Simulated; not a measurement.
# Magnetic state of Sc3FeC4 from several starts, part 2 of 2

Wanted: the moments of Sc3FeC4 and the energy of each order that was tried.

Plane-wave spin-polarised DFT; first run at PBE; each input names its own settings.

So far. Step 2 (Run 1 (ferro +)): The run ends ferromagnetic, with moments up to 0.681 μB. Step 3 (Run 2 (antiferro q=(0,1/2,0) +−)): The run ends non-magnetic by the rule used here (no moment over 0.15 μB; the largest is 0.000), 3.48 meV an atom above the first run in free energy.

## 4. Order 3, typed as antiferro q=(0,1/2,1/2) +−

Level of this step: PBE; plane-wave spin-polarised DFT, collinear, default PAW files, self-consistent single point.

The density is converged from the given moments; the state reached depends on that start.

This order needs a doubled cell of 16 atoms.

This run holds the same structure in another cell (c 6.649 → 3.369 Å, α 150.7 → 75.3°, β 141.5 → 104.7°).

File input.yaml:

```yaml
crystal:
  lattice:
    - [-1.68445, 2.1909, 6.04795]
    - [3.3689, -4.3818, 12.0959]
    - [3.3689, 0.0, 0.0]
  atoms:
    - { symbol: Sc, position: [0.5, 0.75, 0.5] }
    - { symbol: Sc, position: [0.5, 0.25, 0.5] }
    - { symbol: Sc, position: [0.81111, 0.405555, 0.0] }
    - { symbol: Sc, position: [0.81111, 0.905555, 0.0] }
    - { symbol: Sc, position: [0.18889, 0.094445, 0.0] }
    - { symbol: Sc, position: [0.18889, 0.594445, 0.0] }
    - { symbol: Fe, position: [0.0, 0.0, 0.5], spin: 2.8 }
    - { symbol: Fe, position: [0.0, 0.5, 0.5], spin: -2.8 }
    - { symbol: C, position: [0.4598, 0.8953, 0.8346] }
    - { symbol: C, position: [0.4598, 0.3953, 0.8346] }
    - { symbol: C, position: [0.7906, 0.2299, 0.1654] }
    - { symbol: C, position: [0.7906, 0.7299, 0.1654] }
    - { symbol: C, position: [0.5402, 0.1047, 0.1654] }
    - { symbol: C, position: [0.5402, 0.6047, 0.1654] }
    - { symbol: C, position: [0.2094, 0.7701, 0.8346] }
    - { symbol: C, position: [0.2094, 0.2701, 0.8346] }
magnetization:
  spin_polarized: true
kpoints:
  mp_grid: { grid: [14, 7, 14] }
hamiltonian:
  xc: pbe
scf:
  occupations: { method: fermi_dirac, width: 0.05 }
  lower_state_search: "off"
checkpoint:
  write: ground.run
  compress: false
  write_wavefunctions: false
  write_every: 100000
```

The run is started by

```
$ dft run input.yaml --threads 4 --pin off --max-ram 8192MiB --backend cpu --events-out ev --progress --plain --runs-dir out
```

Numbers of over 12 decimals in the logs are rounded to 6 here.

What it wrote:

```text
[...]
Crystal: 16 atoms, lattice volume = 178.558 Å³
Basis set: ecut = 420 eV, 3525 PW (Γ)
Bands: 84, of which v1, the nominal top of the filled ones, is band 65 counted from 1 (64 counted from 0)
Symmetry: 4 space group operations
[...]
k-points: 372 of 1372
[...]
Starting moments: Σ|m| = 5.6 μB on 2 of 16 sites
[...]
Free energy (F): -23790.513072 eV
[...]
Internal energy: -23790.467817 eV  (E = F + TS)
E sigma→0 (E₀):  -23790.490445 eV
Entropy (-TS):   -0.045255 eV (-2.828 meV/atom)
Fermi energy:    13.405138 eV
[...]
[key lines of the parts left out:]
SCF converged after 19 iterations
Magnetization: 0.0000 μB (65.0000 up, 65.0000 down)
```

The job ended after 2.2 min (4 threads of AMD EPYC 7B13 (Zen 3), shared host; peak memory 5.3 GiB; 8.5 min of CPU time).

Site moment by atom:

| atom | site moment (μB) |
| --- | --- |
| Sc1 | 0.000 |
| Sc2 | 0.000 |
| Sc3 | -0.001 |
| Sc4 | 0.001 |
| Sc5 | 0.001 |
| Sc6 | -0.001 |
| Fe7 | 0.781 |
| Fe8 | -0.781 |
| C9 | -0.001 |
| C10 | 0.001 |
| C11 | -0.001 |
| C12 | 0.001 |
| C13 | -0.001 |
| C14 | 0.001 |
| C15 | -0.001 |
| C16 | 0.001 |

The run ends antiferromagnetic, with moments up to 0.781 μB, 0.619 meV an atom below the first run in free energy.

## 5. Order 4, typed as antiferro q=(0,0,1/2) +−

The cell is doubled to 16 atoms to hold this order.

This run holds the same structure in another cell (b 13.299 → 6.649 Å, c 3.369 → 13.299 Å, α 75.3 → 150.7°, β 104.7 → 141.5°).

File input.yaml:

```yaml
crystal:
  lattice:
    - [-1.68445, 2.1909, 6.04795]
    - [1.68445, -2.1909, 6.04795]
    - [3.3689, 4.3818, -12.0959]
  atoms:
    - { symbol: Sc, position: [0.5, 0.0, 0.25] }
    - { symbol: Sc, position: [0.5, 0.0, 0.75] }
    - { symbol: Sc, position: [0.81111, 0.81111, 0.0] }
    - { symbol: Sc, position: [0.81111, 0.81111, 0.5] }
    - { symbol: Sc, position: [0.18889, 0.18889, 0.0] }
    - { symbol: Sc, position: [0.18889, 0.18889, 0.5] }
    - { symbol: Fe, position: [0.0, 0.5, 0.25], spin: 2.8 }
    - { symbol: Fe, position: [0.0, 0.5, 0.75], spin: -2.8 }
    - { symbol: C, position: [0.4598, 0.6252, 0.4173] }
    - { symbol: C, position: [0.4598, 0.6252, 0.9173] }
    - { symbol: C, position: [0.7906, 0.6252, 0.0827] }
    - { symbol: C, position: [0.7906, 0.6252, 0.5827] }
    - { symbol: C, position: [0.5402, 0.3748, 0.0827] }
    - { symbol: C, position: [0.5402, 0.3748, 0.5827] }
    - { symbol: C, position: [0.2094, 0.3748, 0.4173] }
    - { symbol: C, position: [0.2094, 0.3748, 0.9173] }
magnetization:
  spin_polarized: true
kpoints:
  mp_grid: { grid: [14, 14, 7] }
hamiltonian:
  xc: pbe
scf:
  occupations: { method: fermi_dirac, width: 0.05 }
  lower_state_search: "off"
checkpoint:
  write: ground.run
  compress: false
  write_wavefunctions: false
  write_every: 100000
```

What it wrote:

```text
[...]
Crystal: 16 atoms, lattice volume = 178.558 Å³
Basis set: ecut = 420 eV, 3525 PW (Γ), FFT grids on a1+a2+a3, a2, −a1+a2
Bands: 84, of which v1, the nominal top of the filled ones, is band 65 counted from 1 (64 counted from 0)
Symmetry: 4 space group operations
[...]
k-points: 372 of 1372
[...]
Starting moments: Σ|m| = 5.6 μB on 2 of 16 sites
[...]
Free energy (F): -23790.447395 eV
[...]
Internal energy: -23790.387077 eV  (E = F + TS)
E sigma→0 (E₀):  -23790.417236 eV
Entropy (-TS):   -0.060319 eV (-3.770 meV/atom)
Fermi energy:    13.416920 eV
[...]
[key lines of the parts left out:]
SCF converged after 25 iterations
Magnetization: 0.0000 μB (65.0000 up, 65.0000 down)
```

Run time: 2.8 min. Hardware: 4 threads; peak memory 5.2 GiB; 11 min of CPU time.

The run ends non-magnetic by the rule used here (no moment over 0.15 μB; the largest is 0.000), 3.49 meV an atom above the first run in free energy.

## 6. The states side by side

Lowest of the starts tried; no proof of the ground state; «order kept» is no where a typed moment turned over or fell under 0.15 μB. Ranking, by row:

| typed order | final state | order kept | energy over the lowest (meV an atom) | energy (meV a magnetic atom) | largest moment (μB) | net moment (μB a cell) | atoms |
| --- | --- | --- | --- | --- | --- | --- | --- |
| antiferro q=(0,1/2,1/2) +- | antiferromagnetic | yes | 0 | 0 | 0.781 | 0 | 16 |
| ferro + | ferromagnetic | yes | 0.619 | 4.951 | 0.681 | 0.618 | 8 |
| antiferro q=(0,1/2,0) +- | non-magnetic | no | 4.1 | 32.8 | 0 | 0 | 16 |
| antiferro q=(0,0,1/2) +- | non-magnetic | no | 4.105 | 32.84 | 0 | 0 | 16 |

## 7. Results

```yaml
lowest_state_found: antiferromagnetic (typed antiferro q=(0,1/2,1/2) +−)
largest_site_moment_in_that_state: 0.781 μB
net_moment_a_cell_in_that_state: 0 μB
next_state: ferromagnetic, 4.95 meV a magnetic atom higher
```

What this shows: Of the runs that finished, the antiferromagnetic state from the start «antiferro q=(0,1/2,1/2) +−» lies lowest, with moments up to 0.781 μB, 5.0 meV a magnetic atom below the next, a ferromagnetic state. 2 of 4 starts lost or turned typed moments, so their energies belong to the state reached, not the one typed.

What this leaves open: Only free energies at a smearing of 0.05 eV are compared; with states at the Fermi level the differences shift at zero width. Only 3 distinct collinear end states were compared; further patterns, canted and longer-period orders are not in the ranking. The cell is a database entry; whether it is the phase that this substance takes at low temperature was not checked, so the results belong to this structure alone. The program's own search for lower states was off in the run that this rests on.

[Logs and program files are shortened in this print: banners, set-up blocks, solver, clock and traceback lines can be left out without a mark of their own.]

[Logs are printed without paths, hosts, clocks, repeated set-up lines and the standing remarks that a program may print on its own settings, such as how far it seeks lower states.]

[Hosts, paths, dates, database ids (printed as entryN), source tags and the programs' standing remarks are cut or masked in the printed files.]

[Where a cell is said to come from a database of computed structures, the database is the Materials Project.]
